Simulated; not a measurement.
**Monolayer T-CdCl2: surface electronic structure**

How far below the vacuum do the levels of monolayer T-CdCl2 lie, and where along the normal do they sit?

Program: an electronic-structure code. Level of theory: DFT, PBEsol, plane-wave PAW, default files, scalar-relativistic, in the first sound run; inputs show where later runs differ. Results are calculated unless marked as measured.

### Step 1. The starting structure

The cell holds 3 atoms: 2 Cl and 1 Cd. Its edges and angles: a = 3.850 Å, b = 3.850 Å, c = 17.910 Å, α = 90.0°, β = 90.0°, γ = 120.0°. It derives from CdCl2. How the cell was made: sheets cut from a layered crystal; 1 sheet. Regions: L1, 1 atom (1 Cl); L2, 1 atom (1 Cd); L3, 1 atom (1 Cl). Vacuum lies along c.

### Step 2. Relaxing the atoms

Levels and vacuum steps follow bond lengths, so the atoms are relaxed first. A dispersion term is on.

The input, input.yaml:

```yaml
crystal:
  lattice:
    - [3.85, 0.0, 0.0]
    - [-1.925, 3.334197805, 0.0]
    - [0.0, 0.0, 17.91]
  atoms:
    - { symbol: Cl, position: [0.333333333, 0.666666667, 0.581239531] }
    - { symbol: Cd, position: [0.666666667, 0.333333333, 0.5] }
    - { symbol: Cl, position: [0.0, 0.0, 0.418760469] }
kpoints:
  mp_grid: { grid: [6, 6, 1] }
scf:
  occupations: { method: fermi_dirac, width: 0.02 }
  n_extra_bands: 8
hamiltonian:
  xc: pbesol
  pseudopotentials: { kind: paw }
  dispersion: d3bj
output:
  forces: true
  write_potential: true
  volumetric_format: []
relax:
  f_tol: 0.03
  max_steps: 45
```

Launch:

```bash
dft run input.yaml --threads 4 --pin off --max-ram 10240MiB --backend cpu --events-out ev --progress --plain --runs-dir out
```

Numbers of over 12 decimals in the logs are rounded to 6 here.

The log of the run:

```text
scf.n_extra_bands = 8 over 17 filled bands (N_el = 34.0): the run solves 25 bands
Engine: dft, aarch64-unknown-linux-gnu
Pseudopotentials: kind: paw
Pseudopotential: Cl, paw, valence charge 7, recommended cutoff 420 eV (normal), Cl.paw
Pseudopotential: Cd, paw, valence charge 20, recommended cutoff 420 eV (normal), Cd.paw
Functional definition: PBEsol
  exchange = pbesol_x
  correlation = pbesol_c
Crystal: 3 atoms, lattice volume = 229.905 Å³
Basis set: ecut = 420 eV, 4511 PW (Γ), exchange–correlation on 54×54×240 points (8 copies of the dense FFT grid, shifted against one another)
Bands: 25, of which v1, the nominal top of the filled ones, is band 17 counted from 1 (16 counted from 0)
Symmetry: 12 space group operations
Space group: P-3m1 (ITA 164), of the structure as read, at distance tolerance 6.1e-5 Å
k-points: 7 of 36
Non-local potential: Cl, projectors of the file, l = 0: 2, l = 1: 2, l = 2: 2
Non-local potential: Cd, projectors of the file, l = 0: 3, l = 1: 2, l = 2: 2, l = 3: 1
PAW form: soft (Blöchl's): semilocal exchange-correlation on the pseudo side does not see the compensation charge
PAW frozen core: Cl, regenerated for the run's functional, and the local potential with it (the file was generated under x = pbe(κ = 0.804, μ = 0.219515), c = pbe(β = 0.066725))
PAW frozen core: Cd, regenerated for the run's functional, and the local potential with it (the file was generated under x = pbe(κ = 0.804, μ = 0.219515), c = pbe(β = 0.066725))
PAW one-centre angular grid: Cl, 110 points (default); XC on 64 Gauss nodes
PAW one-centre angular grid: Cd, 590 points (default); XC on 64 Gauss nodes
Initial density: superposition of atomic densities (neutral atoms: chi_scale 0, normalization atom), corrected by the library's trained network
Initial wavefunctions: pseudopotential atomic-orbital guess
Functional: x = pbesol(κ = 0.804, μ = 0.123457), c = pbesol(β = 0.046)
SCF iter   1: F=—  HF=-10309.312773 eV  |F-HF|=—  |Δ(HF+E_count)|=         —  Δρ=2.87e-3  dr2=2.52e-2  ethr=1.77e-3  ⟨swp⟩=9.3  Hψ=1047  notcnv=0
preconditioner: auto → Resta (q_TF=auto, 1.984 Å⁻¹)  ε∞=1.8  [insulator: Δε(μ)=3.803 eV  Ē_g=13.590 eV  σ=0.020 eV  W_gap=1.00  n_scr=28 (ndim 8)  ℏωp=12.5 eV  f_vac=0.670  D(μ)=0.00/eV (n_scr^D=0)  ε∞_Penn≈1.8  vacuum switching on, ρ_ref=1.3e-2 e/Å³]
SCF iter   2: F=—  HF=-10309.303991 eV  |F-HF|=—  |Δ(HF+E_count)|=   8.78e-3  Δρ=8.82e-4  dr2=1.79e-3  ethr=7.42e-5  ⟨swp⟩=2.9  Hψ=357  notcnv=0  defer=20
SCF iter   3: F=—  HF=-10309.303783 eV  |F-HF|=—  |Δ(HF+E_count)|=   2.08e-4  Δρ=2.75e-4  dr2=1.06e-4  ethr=5.25e-6  ⟨swp⟩=2.7  Hψ=253  notcnv=0  defer=20
SCF iter   4: F=—  HF=-10309.303828 eV  |F-HF|=—  |Δ(HF+E_count)|=   4.51e-5  Δρ=1.25e-4  dr2=5.14e-5  ethr=3.11e-7  ⟨swp⟩=2.6  Hψ=293  notcnv=0  defer=20
iter 5 did not close the SCF: its close was put off for the readings that it lacked (scf_convergence_deferred on its scf_iter line)
SCF iter   5: F=-10309.303816 eV  HF=-10309.303815 eV  |F-HF|=2.39e-7  |Δ(HF+E_count)|=   1.29e-5  Δρ=2.13e-5  dr2=1.56e-6  ethr=1.51e-7  ⟨swp⟩=2.0  Hψ=240  notcnv=0  defer=20
SCF iter   6: F=-10309.303816 eV  HF=-10309.303816 eV  |F-HF|=3.38e-8  |Δ(HF+E_count)|=   6.02e-7  Δρ=7.72e-6  dr2=1.53e-7  ethr=4.58e-9  ⟨swp⟩=8.0  Hψ=1158  notcnv=0
SCF 1 converged in 6 iterations: F = -10309.303816 eV  dr2 = 1.53e-7
  greatest PAW one-centre occupation: 1.000 electrons in one spin orbital (limit 2), on the Cd atom at site 1 (counted from 0), in its partial waves of l = 0
relax step   1: F+E_penalty+E_count = -10309.30381584 eV  Δ(F+E_penalty+E_count) = +0.000e0 eV  max|allowed force component| = 2.765e-1 eV/Å  Δτ_max = 0.0000 Å  (6 SCF iters, dr2 threshold 2.25e-5 eV, accepted)
Initial density: handed on by an earlier stage of this run
Initial wavefunctions: those handed on with the density
iter 1 solved again at ethr=2.76e-5 eV; its pass at ethr=3.10e-3 eV (dr2=9.37e-3 eV) is discarded
SCF iter   1: F=—  HF=-10309.310884 eV  |F-HF|=—  |Δ(HF+E_count)|=         —  Δρ=1.82e-3  dr2=1.13e-2  ethr=2.76e-5  ⟨swp⟩=2.1  Hψ=808  notcnv=0  defer=19
preconditioner: auto → Resta (q_TF=auto, 1.984 Å⁻¹)  ε∞=1.8  [insulator: Δε(μ)=4.051 eV  Ē_g=13.780 eV  σ=0.020 eV  W_gap=1.00  n_scr=28 (ndim 8)  ℏωp=12.5 eV  f_vac=0.680  D(μ)=0.00/eV (n_scr^D=0)  ε∞_Penn≈1.8  vacuum switching on, ρ_ref=1.4e-2 e/Å³]
SCF iter   2: F=—  HF=-10309.307678 eV  |F-HF|=—  |Δ(HF+E_count)|=   3.21e-3  Δρ=8.76e-4  dr2=1.08e-3  ethr=2.76e-5  ⟨swp⟩=2.6  Hψ=235  notcnv=0  defer=19
SCF iter   3: F=—  HF=-10309.307429 eV  |F-HF|=—  |Δ(HF+E_count)|=   2.49e-4  Δρ=2.63e-4  dr2=1.25e-4  ethr=3.18e-6  ⟨swp⟩=2.0  Hψ=265  notcnv=0  defer=19
SCF iter   4: F=—  HF=-10309.307416 eV  |F-HF|=—  |Δ(HF+E_count)|=   1.27e-5  Δρ=5.98e-5  dr2=5.79e-6  ethr=3.69e-7  ⟨swp⟩=2.7  Hψ=239  notcnv=0  defer=19
SCF iter   5: F=-10309.307418 eV  HF=-10309.307418 eV  |F-HF|=1.87e-7  |Δ(HF+E_count)|=   1.63e-6  Δρ=1.99e-5  dr2=6.09e-7  ethr=1.41e-8  ⟨swp⟩=11.0  Hψ=1174  notcnv=0
SCF 2 converged in 5 iterations: F = -10309.307418 eV  dr2 = 6.09e-7
relax step   2: F+E_penalty+E_count = -10309.30741779 eV  Δ(F+E_penalty+E_count) = -3.602e-3 eV  max|allowed force component| = 2.469e-1 eV/Å  Δτ_max = 0.0882 Å  (5 SCF iters, dr2 threshold 4.78e-6 eV, accepted)
SCF iter   1: F=—  HF=-10309.317858 eV  |F-HF|=—  |Δ(HF+E_count)|=         —  Δρ=7.91e-4  dr2=2.01e-3  ethr=6.37e-5  ⟨swp⟩=4.4  Hψ=520  notcnv=0  defer=19
preconditioner: auto → Resta (q_TF=auto, 1.984 Å⁻¹)  ε∞=1.8  [insulator: Δε(μ)=3.998 eV  Ē_g=13.669 eV  σ=0.020 eV  W_gap=1.00  n_scr=28 (ndim 8)  ℏωp=12.5 eV  f_vac=0.676  D(μ)=0.00/eV (n_scr^D=0)  ε∞_Penn≈1.8  vacuum switching on, ρ_ref=1.4e-2 e/Å³]
SCF iter   2: F=—  HF=-10309.317291 eV  |F-HF|=—  |Δ(HF+E_count)|=   5.67e-4  Δρ=3.92e-4  dr2=2.11e-4  ethr=5.91e-6  ⟨swp⟩=2.0  Hψ=276  notcnv=0  defer=19
SCF iter   3: F=—  HF=-10309.317230 eV  |F-HF|=—  |Δ(HF+E_count)|=   6.11e-5  Δρ=1.13e-4  dr2=2.50e-5  ethr=6.20e-7  ⟨swp⟩=2.0  Hψ=241  notcnv=0  defer=19
SCF iter   4: F=-10309.317227 eV  HF=-10309.317227 eV  |F-HF|=6.54e-8  |Δ(HF+E_count)|=   3.44e-6  Δρ=2.57e-5  dr2=1.02e-6  ethr=1.12e-8  ⟨swp⟩=11.4  Hψ=1206  notcnv=0
SCF 3 converged in 4 iterations: F = -10309.317227 eV  dr2 = 1.02e-6
  Residual-converged pass: ⟨swp⟩=1.0  Hψ=203  notcnv=0  max |occ|·‖R‖ = 6.8e-9 eV (tolerance 1.0e-8 eV)  dr2=1.02e-6  dr2_onsite=5.20e-8  max |Δocc| = 0.0e0
relax step   3: F+E_penalty+E_count = -10309.31722674 eV  Δ(F+E_penalty+E_count) = -9.809e-3 eV  max|allowed force component| = 9.744e-3 eV/Å  Δτ_max = 0.0385 Å  (4 SCF iters, dr2 threshold 3.81e-6 eV, accepted)
iter 1 solved again at ethr=2.99e-9 eV; its pass at ethr=3.10e-3 eV (dr2=1.02e-6 eV) is discarded
SCF iter   1: F=—  HF=-10309.317229 eV  |F-HF|=—  |Δ(HF+E_count)|=         —  Δρ=2.57e-5  dr2=1.02e-6  ethr=2.99e-9  ⟨swp⟩=1.0  Hψ=518  notcnv=0  defer=19
preconditioner: auto → Resta (q_TF=auto, 1.984 Å⁻¹)  ε∞=1.8  [insulator: Δε(μ)=3.988 eV  Ē_g=13.690 eV  σ=0.020 eV  W_gap=1.00  n_scr=28 (ndim 8)  ℏωp=12.5 eV  f_vac=0.676  D(μ)=0.00/eV (n_scr^D=0)  ε∞_Penn≈1.8  vacuum switching on, ρ_ref=1.4e-2 e/Å³]
SCF iter   2: F=—  HF=-10309.317227 eV  |F-HF|=—  |Δ(HF+E_count)|=   2.48e-6  Δρ=1.26e-5  dr2=2.32e-7  ethr=2.99e-9  ⟨swp⟩=2.4  Hψ=240  notcnv=0  defer=19
SCF iter   3: F=-10309.317227 eV  HF=-10309.317227 eV  |F-HF|=8.09e-10  |Δ(HF+E_count)|=   1.32e-7  Δρ=4.72e-6  dr2=4.61e-8  ethr=2.94e-10  ⟨swp⟩=9.0  Hψ=980  notcnv=0
SCF 4 converged in 3 iterations: F = -10309.317227 eV  dr2 = 4.61e-8
relax step   4: F+E_penalty+E_count = -10309.31722695 eV  Δ(F+E_penalty+E_count) = -2.157e-7 eV  max|allowed force component| = 9.867e-3 eV/Å  Δτ_max = 0.0000 Å  (3 SCF iters, accepted)
NSCF: frozen V_eff on 7 k-points
the band table was solved once a step of the walk had ended and its energy, with any forces and stress, was formed, with the checks that follow a solve (1276 applications of the Hamiltonian). They found nothing against the state; the energy, forces and stress were not computed again (output.eigenvalues in the input reference)
SCF converged after 3 iterations
Free energy (F): -10309.317227 eV
Harris-Foulkes:  -10309.317227 eV  (|F-HF|=8.09e-10)
Internal energy: -10309.317227 eV  (E = F + TS)
E sigma→0 (E₀):  -10309.317227 eV
Fermi energy:    -2.155990 eV
--- Per-component energies (eV) ---
  E_band       = -836.420110
  E_kinetic    = 825.534296
  E_local      = -19663.132399  (includes V_loc(G=0)·N_el)
  E_nonlocal   = 96.559971
  E_hartree    = 9451.694625
  E_xc         = -385.882930
  E_vxc        = -461.735738  (∫ρ·V_xc dr)
  E_paw        = -5299.204527  (= ΣΔE_a)
  E_vpaw       = -537.018813  (= ΣTr[D̂ρ^β])
  E_aug_tail   = 0.000199  (compensation charges beyond the density's cutoff)
  E_ewald      = 4665.001562
  E_disp       = -0.386848  (pairwise vdW)
  E_core_change = 0.498824  (= ΣΔE_core)
  E_smearing   = -0.000000  (= −TS)
  E_closure    = -0.000000  (closes the sum)
  Σ components = -10309.317227   (vs F -10309.317227, Δ=0.00e0)
--- Forces (eV/Å), atoms counted from 1 ---
  atom   1  Cl     0.00000000     0.00000000     0.00986694
  atom   2  Cd     0.00000000    -0.00000000     0.00000000
  atom   3  Cl     0.00000000    -0.00000000    -0.00986694
  max |Σ_I F_I| component: 1.68e-28 eV/Å
--- Band table (eV; the first three rows and the last of 7) ---
  k-point 0: bands = [... 13 lower, -4.7771, -4.7771, -4.1669, -4.1669, -0.1790, 1.9273, 3.5546, 3.6281, ... 4 higher]
  k-point 1: bands = [... 13 lower, -4.9963, -4.7231, -4.6251, -4.1885, 0.4610, 2.6982, 3.6493, 3.9483, ... 4 higher]
  k-point 2: bands = [... 13 lower, -5.4449, -5.2817, -4.4181, -4.2037, 0.8707, 2.8765, 4.6961, 4.7698, ... 4 higher]
  k-point 6: bands = [... 13 lower, -6.2519, -5.9029, -4.4177, -4.4177, 1.2994, 4.4890, 4.4890, 5.4608, ... 4 higher]
--- Relaxed structure (4 steps of the walk, 4 accepted, 0 SCFs on fresh bases) ---
  F+E_penalty+E_count = -10309.31722695 eV   max|allowed force component| = 9.867e-3 eV/Å
  atoms:
    - { symbol: Cl, position: [0.333333, 0.666667, 0.578468] }
    - { symbol: Cd, position: [0.666667, 0.333333, 0.5] }
    - { symbol: Cl, position: [4.772110544204603e-19, 0, 0.421532] }
```

Wall time 2.3 s (4 threads of Arm Neoverse V1, shared host); peak memory 0.52 GiB; 8 s of CPU time.

The steps of the relaxation:

```tsv
step	energy less that of the first step (eV)	largest force component (eV/Å)
1	0.0000	0.2765
2	-0.0036	0.2469
3	-0.0134	0.0097
4	-0.0134	0.0099
```

Forces are held to the 12 operations that the run works with; a distortion that breaks them can't arise in this run.

The atoms that moved most (Å):

```tsv
atom	dx	dy	dz	length
Cl1	0.000	0.000	-0.050	0.050
Cl3	0.000	0.000	0.050	0.050
```

Final coordinates:

```xyz
3
Lattice="3.8500 0.0000 0.0000 -1.9250 3.3342 0.0000 0.0000 0.0000 17.9100" Properties=species:S:1:pos:R:3
Cl    0.0000    2.2228   10.3604
Cd    1.9250    1.1114    8.9550
Cl    0.0000    0.0000    7.5496
```

This step gave:

- free energy: -10309.3172 eV
- Fermi energy: -2.156 eV
- symmetry operations: 12
- gap on the k-mesh: 3.988 eV
- ionisation potential, upper face: 7.954 eV
- upper vacuum level less the lowest empty level (Kohn–Sham affinity): 3.966 eV
- ionisation potential, lower face: 7.954 eV

The relaxation ends 4.5 meV an atom lower, with a largest force component of 0.0099 eV/Å.

(Part 1 of 3 ends here.)

[Logs are printed without paths, hosts, clocks, repeated set-up lines and the standing remarks that a program may print on its own settings, such as how far it seeks lower states.]

[Hosts, paths, dates, database ids (printed as entryN), source tags and the programs' standing remarks are cut or masked in the printed files.]

[Maps of the electrostatic potential energy from the program leave out the sawtooth potential of an applied field or a dipole correction, so their vacuum need not be flat; work functions include it.]
